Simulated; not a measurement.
**LaOF (R-3m):V_F, thermodynamic levels from a 36-atom cell**

Charge states of V_F in LaOF (R-3m), set against the band edges. Model: a cell of 36 host atoms with 1 F taken out.

Program: an electronic-structure code. Level of theory: place-levels on r2SCAN runs: charge-transition levels and formation energies with image-charge correction and potential alignment at the atomic sites. Results are calculated unless marked as measured.

This is a report of a sequence of runs, with most program output left out.

**1. Set-up**

The cell holds 35 atoms: 12 La, 12 O and 11 F. Its edges and angles: a = 8.097 Å, b = 12.145 Å, c = 7.135 Å, α = 73.5°, β = 73.5°, γ = 60.0°. It derives from LaOF (space group R-3m). Nearest the centre at fractional (0.565, 0.376, 0.612): La2 at 2.58 Å, La8 at 2.58 Å, La20 at 2.58 Å, La25 at 2.60 Å, F24 at 2.78 Å, F12 at 2.78 Å, F6 at 2.78 Å, O27 at 2.91 Å.

Coordinates:

```xyz
35
Lattice="-4.0484 7.0121 0.0000 -12.1452 0.0000 0.0000 -2.0242 1.1687 6.7417" Properties=species:S:1:pos:R:3 pbc="T T T"
La   -2.0242    1.1687    1.5205
La   -6.0726    3.5060    5.2212
O    -4.0484    2.3374    5.8541
O    -4.0484    2.3374    0.8876
F    -2.0242    1.1687    4.1251
F    -6.0726    3.5060    2.6165
La   -6.0726    1.1687    1.5205
La  -10.1210    3.5060    5.2212
O    -8.0968    2.3374    5.8541
O    -8.0968    2.3374    0.8876
F    -6.0726    1.1687    4.1251
F   -10.1210    3.5060    2.6165
La  -10.1210    1.1687    1.5205
La  -14.1694    3.5060    5.2212
O   -12.1452    2.3374    5.8541
O   -12.1452    2.3374    0.8876
F   -10.1210    1.1687    4.1251
F   -14.1694    3.5060    2.6165
La   -4.0484    4.6747    1.5205
La   -8.0968    7.0121    5.2212
O    -6.0726    5.8434    5.8541
O    -6.0726    5.8434    0.8876
F    -4.0484    4.6747    4.1251
F    -8.0968    7.0121    2.6165
La   -8.0968    4.6747    1.5205
La  -12.1452    7.0121    5.2212
O   -10.1210    5.8434    5.8541
O   -10.1210    5.8434    0.8876
F   -12.1452    7.0121    2.6165
La  -12.1452    4.6747    1.5205
La  -16.1937    7.0121    5.2212
O   -14.1694    5.8434    5.8541
O   -14.1694    5.8434    0.8876
F   -12.1452    4.6747    4.1251
F   -16.1937    7.0121    2.6165
```

Known beforehand: the electronic dielectric constant, (3.76, 3.76, 3.45), and the static one, (16.54, 16.54, 14.88), computed on the host (DFPT, PBEsol).

The cell's shortest repeat is 7.1 Å.

**2. What was run first**

A transition level is the Fermi level at which two charge states cost the same, so each charge needs its own total energy, at its own relaxed structure.

Each atom starts 0.03 Å or so off its site in a random direction. Forces are taken at the zone centre alone. The cell holds 1 electron more than the neutral one, with a uniform background that keeps it neutral on the whole.

One of the inputs; charge, spin and start change from state to state.

qm1.relax/input.yaml reads:

```yaml
crystal:
  lattice:
    - [-2.02420682, 3.50602905, 0.0]
    - [-4.04841363, 0.0, 0.0]
    - [-2.02420682, 1.16867635, 6.74168288]
  atoms:
    - { symbol: La, position: [0.25815392, 0.25815392, 0.22553823] }
    - { symbol: La, position: [0.74184608, 0.74184608, 0.77446177] }
    - { symbol: O, position: [0.37721748, 0.37721748, 0.86834757] }
    - { symbol: O, position: [0.62278252, 0.62278252, 0.13165243] }
    - { symbol: F, position: [0.12937116, 0.12937116, 0.61188652] }
    - { symbol: F, position: [0.87062884, 0.87062884, 0.38811348] }
  supercell: [2, 3, 1]
  defects: [{ vacancy: 28 }]
total_charge: -1
basis:
  ecutwfc: 500
  xc_grid: 2
hamiltonian:
  xc: r2scan
kpoints:
  mp_grid: { grid: [1, 1, 1] }
scf:
  occupations: { method: fixed }
  max_iter: 60
output:
  forces: true
  charged_corrections:
    epsilon: [3.76, 3.76, 3.45]
    static_epsilon: [16.54, 16.54, 14.88]
relax:
  f_tol: 0.02
  max_steps: 80
  random_displacement: { amplitude: 0.03, seed: 492 }
checkpoint:
  write: "../qm1.relax.run"
  compress: false
  write_wavefunctions: true
  write_every: 100000
```

The run is started by

```console
$ dft run input.yaml --threads 4 --pin off --max-ram 6594MiB --backend cpu --events-out ev --progress --plain --runs-dir out
```

The run of this state that the levels use, under r2SCAN:

qm1.point/input.yaml reads:

```yaml
crystal:
  checkpoint: "../qm1.relax.run"
  host: checkpoint
total_charge: -1
basis:
  ecutwfc: 500
  xc_grid: 2
hamiltonian:
  xc: r2scan
kpoints:
  mp_grid: { grid: [1, 1, 1] }
scf:
  occupations: { method: fixed }
  max_iter: 60
output:
  forces: true
  eigenvalues: true
  charged_corrections:
    epsilon: [3.76, 3.76, 3.45]
    static_epsilon: [16.54, 16.54, 14.88]
    defect_position: [0.564671, 0.376447, 0.611976]
  eigenstates: { localisation: true }
  populations: true
  band_densities: [{ bands: [v1, v1] }, { bands: [c1, c1] }]
  write_density: true
  write_potential: true
  volumetric_format: npy
  elf: true
checkpoint:
  read: "../qm1.relax.run"
  write: "../qm1.point.run"
  compress: false
  write_wavefunctions: false
  write_every: 100000
```

Relaxations under r2SCAN at the zone centre alone; times on 4 threads of Arm Neoverse V2, shared host:

| charge | moment (μB) | occupations | outcome | steps | largest displacement against the far atoms (Å) | time |
| --- | --- | --- | --- | --- | --- | --- |
| −1 | 0 | fixed | converged | 6 | 0.07 | 32 s |
| 0 | 1 | fixed | converged | 5 | 0.04 | 70 s |
| +1 | 0 | fixed | converged | 8 | 0.23 | 40 s |

Single points under r2SCAN at the zone centre alone; times on 4 threads of Arm Neoverse V2, shared host:

| charge | moment (μB) | occupations | outcome | time |
| --- | --- | --- | --- | --- |
| −1 | 0 | fixed | converged | 4.1 s |
| 0 | 1 | fixed | converged | 14 s |
| +1 | 0 | fixed | converged | 4.1 s |

Distances (Å) from the ideal centre to the nearest atoms after relaxation with r2SCAN:

| charge | moment (μB) | 1. | 2. | 3. | 4. | 5. | 6. |
| --- | --- | --- | --- | --- | --- | --- | --- |
| −1 | 0 | La 2.53 | La 2.53 | La 2.53 | La 2.56 | F 2.81 | F 2.84 |
| 0 | 1 | La 2.59 | La 2.59 | La 2.61 | La 2.62 | F 2.75 | F 2.76 |
| +1 | 0 | F 2.55 | F 2.56 | F 2.58 | La 2.66 | La 2.69 | La 2.70 |

**3. Placing the levels, r2SCAN**

A charged cell interacts with its images and the background, and its potential has another zero than the host's. place-levels removes the first by a point-charge model, screened by the static dielectric constant since the ions have relaxed around the charge, and the second by comparing potentials at atoms far from the defect.

The host is a run of the defect-free crystal in the same cutoffs, grids and k-points, so that basis and sampling errors cancel in part in the differences. The host is run in a cell of 6 atoms on a matching mesh. Its band edges are searched through the zone by a band path, so the gap is smaller than, or equal to, that on the mesh. Chemical potentials are energies per atom of F (F2 molecule), run with the same functional and cutoff.

levels.point.yaml reads:

```yaml
host:
  run: host.point.run
states: [qm1.point.run, q0_M1.point.run, qp1.point.run]
geometry_from:
  qm1.point.run: qm1.relax.run
  q0_M1.point.run: q0_M1.relax.run
  qp1.point.run: qp1.relax.run
  host.point.run: host.relax.run
chemical_potentials:
  F:
    energy: -806.855705
    dataset: <sha256 of the dataset>
```

The run is started by

```console
$ dft place-levels levels.point.yaml -- --threads 4 --pin off --max-ram 6594MiB
```

It took 0.14 s on 4 threads of Arm Neoverse V2, shared host.

Under r2SCAN the gap is 4.64 eV, (+1/0) 3.49, (0/−1) 4.39 eV.

Levels between the charges placed, in eV above the valence top:

|  | gap (eV) | (+1/0) | (0/−1) |
| --- | --- | --- | --- |
| r2SCAN | 4.64 | 3.49 | 4.39 |

Corrections by state:

| charge | moment (μB) | image terms and alignment (eV) | band filling (eV) | ε used | over the lowest of its charge, as the program ranks them, band filling apart (eV) |
| --- | --- | --- | --- | --- | --- |
| +1 | 0.0 | -0.044 | - | principal values (14.88, 16.54, 16.54) | 0.000 |
| 0 | 1.0 | 0.000 | - | - | 0.000 |
| −1 | 0.0 | 0.288 | - | principal values (14.88, 16.54, 16.54) | 0.000 |

From the program's caveats on the states, each cut to its opening words:

- charge +1, −1: how wide its charge is, is not read beside other atoms or cores, and a band state would take no correction
- charge +1, 0 (1 μB), −1: its only k-point is the zone centre, where a defect's energies can be off by tenths of an eV or more
- charge +1: its displacements don't fall off away from the defect: farther atoms stand 0.042 Å off the host's places
- charge 0 (1 μB): flagged: stability check not made
- charge −1: its displacements don't fall off away from the defect: farther atoms stand 0.017 Å off the host's places

Chemical potentials of the elements' reference phases, run alike. Formation energies (elemental references), with the Fermi level at the valence top and at the conduction bottom (gap 4.64 eV):

| charge | at valence top (eV) | at conduction bottom (eV) | correction included (eV) |
| --- | --- | --- | --- |
| +1 | 3.04 | 7.68 | -0.04 |
| 0 | 6.53 | 6.53 | 0.00 |
| −1 | 10.92 | 6.28 | 0.29 |

Fermi level (eV), lowest formation energy (eV) and a bar from the least value:
```
     0.00       3.04 
     0.42       3.46 ####
     0.84       3.88 #######
     1.27       4.30 ###########
     1.69       4.72 ##############
     2.11       5.15 ##################
     2.53       5.57 ######################
     2.96       5.99 #########################
     3.38       6.42 #############################
     3.80       6.53 ##############################
     4.22       6.53 ##############################
     4.64       6.28 ############################
```

**4. place-levels, LDA**

LDA on the same structure is run to see how far the result rests on the functional, though not on the errors that semilocal functionals share.

qm1.lda/input.yaml, as its differences from qm1.point/input.yaml of step 2:

```diff
@@ -5,6 +5,6 @@
 basis:
-  ecutwfc: 500
+  ecutwfc: 420
   xc_grid: 2
 hamiltonian:
-  xc: r2scan
+  xc: lda
 kpoints:
@@ -12,3 +12,3 @@
 scf:
-  occupations: { method: fixed }
+  occupations: { method: fermi_dirac, width: 0.01 }
   max_iter: 60
@@ -27,6 +27,4 @@
   volumetric_format: npy
-  elf: true
 checkpoint:
-  read: "../qm1.relax.run"
-  write: "../qm1.point.run"
+  write: "../qm1.lda.run"
   compress: false
```

Elapsed: 5.1 s, on 4 threads; peak memory 0.67 GiB.

levels.lda.yaml reads:

```yaml
host:
  run: host.lda.run
states: [qm1.lda.run, q0_M1.lda.run, qp1.lda.run]
geometry_from:
  qm1.lda.run: qm1.relax.run
  q0_M1.lda.run: q0_M1.relax.run
  qp1.lda.run: qp1.relax.run
  host.lda.run: host.relax.run
chemical_potentials:
  F:
    energy: -790.693682
    dataset: <sha256 of the dataset>
```

The run is started by

```console
$ dft place-levels levels.lda.yaml -- --threads 4 --pin off --max-ram 6594MiB
```

Wall time 0.14 s (4 threads).

Under LDA the gap is 4.09 eV, (+1/0) 3.32, (0/−1) 3.85 eV; the stage before (r2SCAN) gave a gap of 4.64 eV and levels within 0.54 eV of these.

**5. place-levels, PBEsol**

PBEsol on the same structure is run to see how far the result rests on the functional, though not on the errors that semilocal functionals share.

qm1.pbesol/input.yaml reads:

```yaml
crystal:
  checkpoint: "../qm1.relax.run"
  host: checkpoint
total_charge: -1
basis:
  ecutwfc: 420
  xc_grid: 2
hamiltonian:
  xc: pbesol
kpoints:
  mp_grid: { grid: [1, 1, 1] }
scf:
  occupations: { method: fermi_dirac, width: 0.01 }
  max_iter: 60
output:
  forces: true
  eigenvalues: true
  charged_corrections:
    epsilon: [3.76, 3.76, 3.45]
    static_epsilon: [16.54, 16.54, 14.88]
    defect_position: [0.564671, 0.376447, 0.611976]
checkpoint:
  write: "../qm1.pbesol.run"
  compress: false
  write_wavefunctions: false
  write_every: 100000
```

Wall time 4.4 s (4 threads); peak memory 0.72 GiB; 15 s of CPU time.

levels.pbesol.yaml reads:

```yaml
host:
  run: host.pbesol.run
states: [qm1.pbesol.run, q0_M1.pbesol.run, qp1.pbesol.run]
geometry_from:
  qm1.pbesol.run: qm1.relax.run
  q0_M1.pbesol.run: q0_M1.relax.run
  qp1.pbesol.run: qp1.relax.run
  host.pbesol.run: host.relax.run
chemical_potentials:
  F:
    energy: -797.642924
    dataset: <sha256 of the dataset>
```

The run is started by

```console
$ dft place-levels levels.pbesol.yaml -- --threads 4 --pin off --max-ram 6594MiB
```

Run time: 0.13 s. Hardware: 4 threads.

Under PBEsol the gap is 4.15 eV, (+1/0) 3.25, (0/−1) 3.93 eV; the stage before (LDA) gave a gap of 4.09 eV and levels within 0.08 eV of these.

**6. What a wrong or other choice does**

A choice is tested by changing it alone.

levels.try0.yaml is levels.point.yaml with these lines changed:

```diff
+epsilon: 4.86
+static_epsilon: 21.24
```

The run is started by

```console
$ dft place-levels levels.try0.yaml -- --threads 4 --pin off --max-ram 6594MiB
```

It took 0.14 s on 4 threads of Arm Neoverse V2, shared host.

The change: single dielectric constants in place of the tensors, a third over their means.

Levels in eV above the valence top; the changed ones are not the defect's:

|  | gap (eV) | (+1/0) | (0/−1) |
| --- | --- | --- | --- |
| changed | 4.64 | 3.52 | 4.37 |
| as set up | 4.64 | 3.49 | 4.39 |

The largest shift is 0.03 eV.

**7. What a wrong or other choice does**

The levels are placed again with one choice changed, to see how much they rest on it.

levels.try1.yaml is levels.point.yaml with these lines changed:

```diff
+epsilon: 500.0
+static_epsilon: 500.0
```

The run is started by

```console
$ dft place-levels levels.try1.yaml -- --threads 4 --pin off --max-ram 6594MiB
```

It took 0.14 s on 4 threads of Arm Neoverse V2, shared host.

The change: a very large dielectric constant, which removes the point-charge term and changes the alignment.

Levels in eV above the valence top; the changed ones are not the defect's:

|  | gap (eV) | (+1/0) | (0/−1) |
| --- | --- | --- | --- |
| changed | 4.64 | 3.59 | 4.30 |
| as set up | 4.64 | 3.49 | 4.39 |

The largest shift is 0.09 eV.

**8. The ladder**

Levels between neighbouring charges, in eV above each run's own valence top:

|  | gap (eV) | (+1/0) | (0/−1) | CPU time a state at this stage (restarts are quicker than cold starts) |
| --- | --- | --- | --- | --- |
| r2SCAN, zone centre alone | 4.64 | 3.49 | 4.39 | 27 s |
| LDA on r2SCAN structures, zone centre alone | 4.09 | 3.32 | 3.85 | 32 s |
| PBEsol on r2SCAN structures, zone centre alone | 4.15 | 3.25 | 3.93 | 26 s |

**9. Outcome**

```
gap of the host                                                             : 4.64 eV (r2SCAN)
level (plus 1/0)                                                            : 3.49 eV above the valence top
level (0/minus 1)                                                           : 4.39 eV above the valence top
lowest of the charges placed, just above the valence top (0.02 eV)          : +1
lowest of the charges placed, just below the conduction bottom (0.02 eV)    : −1
lowest formation energy at mid-gap of the charges run, elemental references : 5.36 eV
```

In words: Of the charges placed (−1, 0 and +1), the lowest changes at 3.49 eV (+1/0) and 4.39 eV (0/−1) above the valence top, in a gap of 4.64 eV. (0/−1) lies nearer to a band edge than the share of the finite-size correction in it (0.29 eV), and that correction holds for a localised charge alone. Charges above +1 and below −1 were not placed, so these runs say nothing of levels that involve them. States placed: +1 at 0 μB; 0 at 1 μB; −1 at 0 μB. Other spin states or structures, where not listed, weren't placed. Charge −1 ran without spin polarisation alone, with filled and empty levels under 1 eV apart; a triplet, if lower, would move its levels. Limits: sampling at the zone centre alone can move energies of charged and open-shell states by tenths of an eV or more in cells of this size; the images are only 7.1 Å apart; r2SCAN makes the gap too small and tends to spread out bound carriers; where a gas molecule sets a chemical potential or the host's formation energy, its binding is uncorrected; spin–orbit coupling, which can matter with heavy atoms, is left out.

[Logs are printed without paths, hosts, clocks, repeated set-up lines and the standing remarks that a program may print on its own settings, such as how far it seeks lower states.]

[Hosts, paths, dates, database ids (printed as entryN), source tags and the programs' standing remarks are cut or masked in the printed files.]

[Where a table of states has a column of steps, it counts the stored structures, which are thinned; the runs took as many ionic steps or more.]

[A defect's name tells the site on which it was built; relaxed atoms can leave that site.]

[For some hosts the program warned that the k-mesh of the response run may be too coarse for force constants and the static dielectric constant; such warnings are not shown here.]
